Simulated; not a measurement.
# BeH2 (Ibam): the host for defect calculations

Aim: the runs on the perfect crystal BeH2 (Ibam) that a defect calculation needs first.

Main program and level: unnamed code; plane-wave PAW DFT, PBEsol; relaxation of the host's cell and atoms; PAW set soft_1, in the first sound run; inputs show where later runs differ.

## 1. Starting point

Symmetry: Ibam, No. 72, orthorhombic system. The conventional cell has a = 4.102 Å, b = 8.961 Å, c = 7.636 Å, α = 90.00°, β = 90.00°, γ = 90.00°. Nearest to Be lie 4 H at 1.43 Å. Nearest to H lie 2 Be at 1.43 Å. H has 2 Be at 1.43 Å nearest. Farther neighbours are not listed.

## 2. Host cell relaxation

Lattice and positions are set free, within the symmetry that the program keeps.

The input, cell/input.yaml:

```yaml
crystal:
  lattice:
    - [-2.0508216, 4.480258, 3.8179129]
    - [2.0508216, -4.480258, 3.8179129]
    - [2.0508216, 4.480258, -3.8179129]
  atoms:
    - { symbol: Be, position: [0.25, 0.75, 0.5] }
    - { symbol: Be, position: [0.75, 0.25, 0.5] }
    - { symbol: Be, position: [0.16863063, 0.62182736, 0.79045798] }
    - { symbol: Be, position: [0.66863062, 0.87817264, 0.54680327] }
    - { symbol: Be, position: [0.33136937, 0.12182736, 0.45319673] }
    - { symbol: Be, position: [0.83136938, 0.37817264, 0.20954202] }
    - { symbol: H, position: [0.56318209, 0.37686836, 0.63663296] }
    - { symbol: H, position: [0.2597646, 0.07345087, 0.63663296] }
    - { symbol: H, position: [0.7597646, 0.12313164, 0.18631373] }
    - { symbol: H, position: [0.93681791, 0.57345087, 0.81368627] }
    - { symbol: H, position: [0.68851873, 0.2244509, 0.91296963] }
    - { symbol: H, position: [0.18851873, 0.2755491, 0.46406783] }
    - { symbol: H, position: [0.31148127, 0.7755491, 0.08703037] }
    - { symbol: H, position: [0.81148127, 0.7244509, 0.53593217] }
    - { symbol: H, position: [0.06318209, 0.42654913, 0.18631373] }
    - { symbol: H, position: [0.2402354, 0.87686836, 0.81368627] }
    - { symbol: H, position: [0.7402354, 0.92654913, 0.36336704] }
    - { symbol: H, position: [0.43681791, 0.62313164, 0.36336704] }
basis:
  ecutwfc: 420
  xc_grid: 2
hamiltonian:
  xc: pbesol
  pseudopotentials: { kind: paw, paw: { folder: soft_1 }, xc_functional: pbe }
kpoints:
  mp_grid: { grid: [8, 8, 8] }
scf:
  occupations: { method: fixed }
  max_iter: 100
relax:
  f_tol: 0.005
  max_steps: 60
  cell: {}
output:
  forces: true
  stress: true
checkpoint:
  write: "../cell.run"
  compress: false
  write_wavefunctions: false
  write_every: 100000
```

Started as:

```
dft run input.yaml --threads 4 --pin off --max-ram 15073MiB --backend cpu --events-out ev --progress --plain --runs-dir out
```

Numbers of over 12 decimals in the logs are rounded to 6 here.

The log of the run:

```text
[... repeated set-up lines and file paths are left out, and long positions are rounded to six places ...]
Engine: dft, aarch64-unknown-linux-gnu
Pseudopotentials: kind: paw
Pseudopotential: Be, paw, valence charge 2, recommended cutoff 420 eV (normal), soft_1/Be.paw
Pseudopotential: H, paw, valence charge 1, recommended cutoff 420 eV (normal), soft_1/H.paw
Functional definition: PBEsol
  exchange = pbesol_x
  correlation = pbesol_c
Crystal: 18 atoms, lattice volume = 140.319 Å³
Basis set: ecut = 420 eV, 2761 PW (Γ), exchange–correlation on 90×90×90 points (8 copies of the dense FFT grid, shifted against one another)
Bands: 30, of which v1, the nominal top of the filled ones, is band 12 counted from 1 (11 counted from 0)
Symmetry: 8 space group operations
Space group: Ibam (ITA 72), of the structure as read, at distance tolerance 5.2e-5 Å
k-points: 95 of 512
Non-local potential: Be, projectors of the file, l = 0: 2, l = 1: 2, l = 2: 1
Non-local potential: H, projectors of the file, l = 0: 2, l = 1: 1
PAW form: soft (Blöchl's): semilocal exchange-correlation on the pseudo side does not see the compensation charge
PAW frozen core: Be, regenerated for the run's functional, and the local potential with it (the file was generated under x = pbe(κ = 0.804, μ = 0.219515), c = pbe(β = 0.066725))
PAW one-centre angular grid: Be, 110 points (default); XC on 64 Gauss nodes
PAW one-centre angular grid: H, 110 points (default); XC on 64 Gauss nodes
Initial density: superposition of atomic densities (chi_scale 0.1, normalization cell, long waves kept (reshape's long-wave potential 0.01 eV rms))
Initial wavefunctions: pseudopotential atomic-orbital guess
Functional: x = pbesol(κ = 0.804, μ = 0.123457), c = pbesol(β = 0.046)
SCF iter   1: F=—  HF=-733.640404 eV  |F-HF|=—  |Δ(HF+E_count)|=         —  Δρ=8.59e-2  dr2=8.96e0  ethr=3.10e-3  ⟨swp⟩=4.3  Hψ=12025  notcnv=0  defer=1315
preconditioner: auto → none  [insulator: Δε(μ)=6.022 eV  Ē_g=12.307 eV  n_scr=16 (ndim 8)  ℏωp=15.4 eV  f_vac=0.000  ε∞_Penn≈2.6]
SCF iter   2: F=—  HF=-730.876848 eV  |F-HF|=—  |Δ(HF+E_count)|=    2.76e0  Δρ=3.26e-2  dr2=1.30e0  ethr=3.10e-3  ⟨swp⟩=2.1  Hψ=5019  notcnv=0  defer=1392
SCF iter   3: F=—  HF=-730.469964 eV  |F-HF|=—  |Δ(HF+E_count)|=   4.07e-1  Δρ=1.63e-3  dr2=2.76e-3  ethr=3.10e-3  ⟨swp⟩=2.1  Hψ=3043  notcnv=0  defer=648
automatic band count: iteration 3 solves 21 bands in place of 30: the levels show a gap, and the empty bands left out lie too high to hold charge; the band table lists the bands solved (type scf.n_extra_bands for more)
SCF iter   4: F=—  HF=-730.470953 eV  |F-HF|=—  |Δ(HF+E_count)|=   9.89e-4  Δρ=6.81e-4  dr2=3.73e-4  ethr=1.15e-5  ⟨swp⟩=2.0  Hψ=3090  notcnv=0  defer=665
SCF iter   5: F=—  HF=-730.471143 eV  |F-HF|=—  |Δ(HF+E_count)|=   1.90e-4  Δρ=1.83e-4  dr2=3.11e-5  ethr=1.55e-6  ⟨swp⟩=2.3  Hψ=2811  notcnv=0  defer=663
SCF iter   6: F=—  HF=-730.471125 eV  |F-HF|=—  |Δ(HF+E_count)|=   1.76e-5  Δρ=2.42e-5  dr2=6.39e-7  ethr=1.30e-7  ⟨swp⟩=2.5  Hψ=3170  notcnv=0  defer=209
SCF iter   7: F=-730.471126 eV  HF=-730.471126 eV  |F-HF|=1.47e-8  |Δ(HF+E_count)|=   5.60e-7  Δρ=3.07e-6  dr2=7.83e-9  ethr=4.17e-10  ⟨swp⟩=4.7  Hψ=5882  notcnv=0
SCF 1 converged in 7 iterations: F = -730.471126 eV  dr2 = 7.83e-9
  greatest PAW one-centre occupation: 0.369 electrons in one spin orbital (limit 2), on the Be atom at site 5 (counted from 0), in its partial waves of l = 0
relax step   1: F+E_penalty+E_count = -730.47112581 eV  Δ(F+E_penalty+E_count) = +0.000e0 eV  max|allowed force component| = 1.433e-1 eV/Å  Δτ_max = 0.0000 Å  P = -0.104 GPa  Ω = 140.319 Å³  (7 SCF iters, dr2 threshold 1.00e-7 eV, accepted)
[... the SCF cycles and remarks between the steps are left out from here to the last step ...]
relax step   2: F+E_penalty+E_count = -730.52963115 eV  Δ(F+E_penalty+E_count) = -5.851e-2 eV  max|allowed force component| = 8.076e-2 eV/Å  Δτ_max = 0.0450 Å  P = +0.078 GPa  Ω = 135.286 Å³  energy of the carried Pulay correction = +4.075e-3 eV  (5 SCF iters, dr2 threshold 1.28e-6 eV, accepted)
relax step   3: F+E_penalty+E_count = -730.54756675 eV  Δ(F+E_penalty+E_count) = -1.794e-2 eV  max|allowed force component| = 2.550e-2 eV/Å  Δτ_max = 0.0787 Å  P = +0.174 GPa  Ω = 131.202 Å³  energy of the carried Pulay correction = +7.492e-3 eV  (5 SCF iters, dr2 threshold 4.08e-7 eV, accepted)
relax step   4: F+E_penalty+E_count = -730.54829605 eV  Δ(F+E_penalty+E_count) = -7.293e-4 eV  max|allowed force component| = 8.673e-3 eV/Å  Δτ_max = 0.0174 Å  P = +0.003 GPa  Ω = 131.938 Å³  energy of the carried Pulay correction = +6.869e-3 eV  (5 SCF iters, dr2 threshold 2.36e-7 eV, accepted)
relax step   5: F+E_penalty+E_count = -730.54830693 eV  Δ(F+E_penalty+E_count) = -1.088e-5 eV  max|allowed force component| = 1.552e-3 eV/Å  Δτ_max = 0.0026 Å  P = -0.003 GPa  Ω = 132.012 Å³  energy of the carried Pulay correction = +6.807e-3 eV  (5 SCF iters, dr2 threshold 8.11e-9 eV, accepted)
relax step   6: F+E_penalty+E_count = -730.54279350 eV  Δ(F+E_penalty+E_count) = +5.513e-3 eV  max|allowed force component| = 1.806e-3 eV/Å  Δτ_max = 0.0000 Å  P = -0.047 GPa  Ω = 132.012 Å³  stress off target by 5.53e-2 GPa  SCF on the basis re-selected at this cell (its energy is not comparable with the rows above)  (4 SCF iters)
relax step   7: F+E_penalty+E_count = -730.54304522 eV  Δ(F+E_penalty+E_count) = -2.517e-4 eV  max|allowed force component| = 3.476e-4 eV/Å  Δτ_max = 0.0022 Å  P = -0.003 GPa  Ω = 131.770 Å³  energy of the carried Pulay correction = +2.007e-4 eV  (5 SCF iters, dr2 threshold 7.64e-9 eV, accepted)
iter 1 solved again at ethr=2.92e-7 eV; its pass at ethr=3.10e-3 eV (dr2=7.02e-5 eV) is discarded
SCF iter   1: F=—  HF=-730.542863 eV  |F-HF|=—  |Δ(HF+E_count)|=         —  Δρ=5.91e-6  dr2=4.81e-9  ethr=2.92e-7  ⟨swp⟩=2.9  Hψ=17354  notcnv=0  defer=1513
eigensolver tolerance schedule: the retry pair's looser diagonalisation over-reported the residual by 14595.02 of it (diagonalisation noise at an unbounded share of the residual, at the tolerance the schedule requests for it); [...]
SCF iter   2: F=—  HF=-730.542825 eV  |F-HF|=—  |Δ(HF+E_count)|=   3.85e-5  Δρ=2.93e-6  dr2=1.03e-9  ethr=2.00e-11  ⟨swp⟩=3.2  Hψ=3742  notcnv=0  defer=1346
SCF iter   3: F=-730.542825 eV  HF=-730.542825 eV  |F-HF|=4.31e-11  |Δ(HF+E_count)|=   6.38e-9  Δρ=3.16e-7  dr2=4.61e-11  ethr=1.00e-12  ⟨swp⟩=2.1  Hψ=7322  notcnv=0
SCF 8 converged in 3 iterations: F = -730.542825 eV  dr2 = 4.61e-11
relax step   8: F+E_penalty+E_count = -730.54282471 eV  Δ(F+E_penalty+E_count) = +2.205e-4 eV  max|allowed force component| = 3.538e-4 eV/Å  Δτ_max = 0.0000 Å  P = -0.004 GPa  Ω = 131.770 Å³  stress off target by 9.09e-3 GPa  SCF on the basis re-selected at this cell (its energy is not comparable with the rows above)  (3 SCF iters)
basis re-selected at this cell: Δ(F+E_penalty+E_count) = +2.205e-4 eV, ΔP = -0.001 GPa vs the last step (what re-selecting the basis moved, of the pressure what is left beyond the Pulay correction that the steps carried, after the strain that the cell walked [...]
SCF converged after 3 iterations
Free energy (F): -730.542825 eV
Harris-Foulkes:  -730.542825 eV  (|F-HF|=4.31e-11)
Internal energy: -730.542825 eV  (E = F + TS)
E sigma→0 (E₀):  -730.542825 eV
Fermi energy:    -0.954517 eV
--- Per-component energies (eV) ---
  E_band       = -83.736594
  E_kinetic    = 283.803961
  E_local      = -238.378242  (includes V_loc(G=0)·N_el)
  E_nonlocal   = 30.683245
  E_hartree    = 57.776576
  E_xc         = -223.376737
  E_vxc        = -257.125745  (∫ρ·V_xc dr)
  E_paw        = -347.064303  (= ΣΔE_a)
  E_vpaw       = -18.260278  (= ΣTr[D̂ρ^β])
  E_aug_tail   = -0.012678  (compensation charges beyond the density's cutoff)
  E_ewald      = -294.031836
  E_core_change = 0.057188  (= ΣΔE_core)
  E_smearing   = -0.000000  (= −TS)
  E_closure    = 0.000000  (closes the sum)
  Σ components = -730.542825   (vs F -730.542825, Δ=0.00e0)
--- Forces (eV/Å), atoms counted from 1 ---
  atom   1  Be     0.00000000     0.00000000     0.00000000
  atom   2  Be    -0.00000000     0.00000000     0.00000000
  atom   3  Be    -0.00034658    -0.00002306     0.00000000
  atom   4  Be     0.00034658    -0.00002306     0.00000000
  atom   5  Be    -0.00034658     0.00002306    -0.00000000
  atom   6  Be     0.00034658     0.00002306     0.00000000
  atom   7  H      0.00002524    -0.00008795     0.00014807
  atom   8  H      0.00002524    -0.00008795    -0.00014807
  atom   9  H     -0.00002524    -0.00008795    -0.00014807
  atom  10  H      0.00002524     0.00008795    -0.00014807
  atom  11  H     -0.00026041    -0.00035379     0.00000000
  atom  12  H      0.00026041    -0.00035379     0.00000000
  atom  13  H      0.00026041     0.00035379     0.00000000
  atom  14  H     -0.00026041     0.00035379     0.00000000
  atom  15  H     -0.00002524    -0.00008795     0.00014807
  atom  16  H      0.00002524     0.00008795     0.00014807
  atom  17  H     -0.00002524     0.00008795     0.00014807
  atom  18  H     -0.00002524     0.00008795    -0.00014807
  max |Σ_I F_I| component: 3.52e-18 eV/Å
--- Stress (GPa, compression-positive) ---
       -0.009094       0.000000       0.000000
        0.000000      -0.001954       0.000000
        0.000000       0.000000      -0.001409
  P = ⅓ Tr σ = -0.0042 GPa (-0.042 kbar)
--- Relaxed structure (6 steps of the walk, 6 accepted, 2 SCFs on fresh bases) ---
  F+E_penalty+E_count = -730.54282471 eV   max|allowed force component| = 3.538e-4 eV/Å   (the final SCF, on the basis selected at the relaxed cell)
  cell:  # Å, volume = 131.7695 Å³
    - [-1.996467, 4.378292, 3.768670]
    - [1.996467, -4.378292, 3.768670]
    - [1.996467, 4.378292, -3.768670]
  atoms:
    - { symbol: Be, position: [0.250000, 0.750000, 0.500000] }
    - { symbol: Be, position: [0.750000, 0.250000, 0.500000] }
    - { symbol: Be, position: [0.168094, 0.618719, 0.786813] }
    - { symbol: Be, position: [0.668094, 0.881281, 0.549375] }
    - { symbol: Be, position: [0.331906, 0.118719, 0.450625] }
    - { symbol: Be, position: [0.831906, 0.381281, 0.213187] }
    - { symbol: H, position: [0.564447, 0.394671, 0.651117] }
    - { symbol: H, position: [0.256446, 0.086670, 0.651117] }
    - { symbol: H, position: [0.756446, 0.105329, 0.169776] }
    - { symbol: H, position: [0.935553, 0.586670, 0.830224] }
    - { symbol: H, position: [0.680251, 0.241148, 0.921398] }
    - { symbol: H, position: [0.180251, 0.258852, 0.439103] }
    - { symbol: H, position: [0.319749, 0.758852, 0.078602] }
    - { symbol: H, position: [0.819749, 0.741148, 0.560897] }
    - { symbol: H, position: [0.064447, 0.413330, 0.169776] }
    - { symbol: H, position: [0.243554, 0.894671, 0.830224] }
    - { symbol: H, position: [0.743554, 0.913330, 0.348883] }
    - { symbol: H, position: [0.435553, 0.605329, 0.348883] }
```

Elapsed: 25 s, on 4 threads of Arm Neoverse V1, shared host; peak memory 0.7 GiB; 97 s of CPU time.

Step by step:

| step | energy less that of the first step (eV) | largest force component (eV/Å) | pressure (GPa) | volume (Å³) |
| --- | --- | --- | --- | --- |
| 1 | 0.0000 | 0.1433 | -0.10 | 140.32 |
| 2 | -0.0585 | 0.0808 | 0.08 | 135.29 |
| 3 | -0.0764 | 0.0255 | 0.17 | 131.20 |
| 4 | -0.0772 | 0.0087 | 0.00 | 131.94 |
| 5 | -0.0772 | 0.0016 | 0.00 | 132.01 |
| 6 | -0.0717 | 0.0018 | -0.05 | 132.01 |
| 7 | -0.0719 | 0.0003 | 0.00 | 131.77 |
| 8* | -0.0717 | 0.0004 | 0.00 | 131.77 |

Relaxation steps marked * repeat the geometry before them on a plane-wave basis chosen anew for their cell, so energy and pressure can jump there. The log counts 2 steps on a newly chosen plane-wave basis, not all of them marked here; energy and pressure can jump at such steps.

The run keeps the 8 symmetry operations that it works with, so distortions that break them were not tested.

| conventional cell, symmetrised | before | after | change |
| --- | --- | --- | --- |
| a (Å) | 4.102 | 3.993 | -2.7 % |
| b (Å) | 8.961 | 8.757 | -2.3 % |
| c (Å) | 7.636 | 7.537 | -1.3 % |
| volume (Å³/atom) | 7.80 | 7.32 | -6.1 % |

The atoms that moved most (Å, as changes of fractional coordinates times the final cell):

| atom | dx | dy | dz | length |
| --- | --- | --- | --- | --- |
| H14 | 0.067 | 0.072 | 0.000 | 0.098 |
| H12 | -0.067 | -0.072 | 0.000 | 0.098 |
| H13 | -0.067 | 0.072 | 0.000 | 0.098 |
| H11 | 0.067 | -0.072 | 0.000 | 0.098 |
| H18 | -0.062 | 0.009 | -0.017 | 0.065 |
| H9 | -0.062 | -0.009 | -0.017 | 0.065 |
| H10 | 0.062 | 0.009 | -0.017 | 0.065 |
| H16 | 0.062 | 0.009 | 0.017 | 0.065 |

Numbers from this step:

```yaml
pressure: -0.004152 GPa
```

The relaxation ends with a largest force component of 3.5e-4 eV/Å and a pressure of 0.00 GPa.

[end of part 1 of 4]

[Logs are printed without paths, hosts, clocks, repeated set-up lines and the standing remarks that a program may print on its own settings, such as how far it seeks lower states.]

[Hosts, paths, dates, database ids (printed as entryN), source tags and the programs' standing remarks are cut or masked in the printed files.]

[Runs of the host that timed out are not shown.]

[For some hosts the program warned that the k-mesh of the response run may be too coarse for force constants and the static dielectric constant; such warnings are not always shown.]
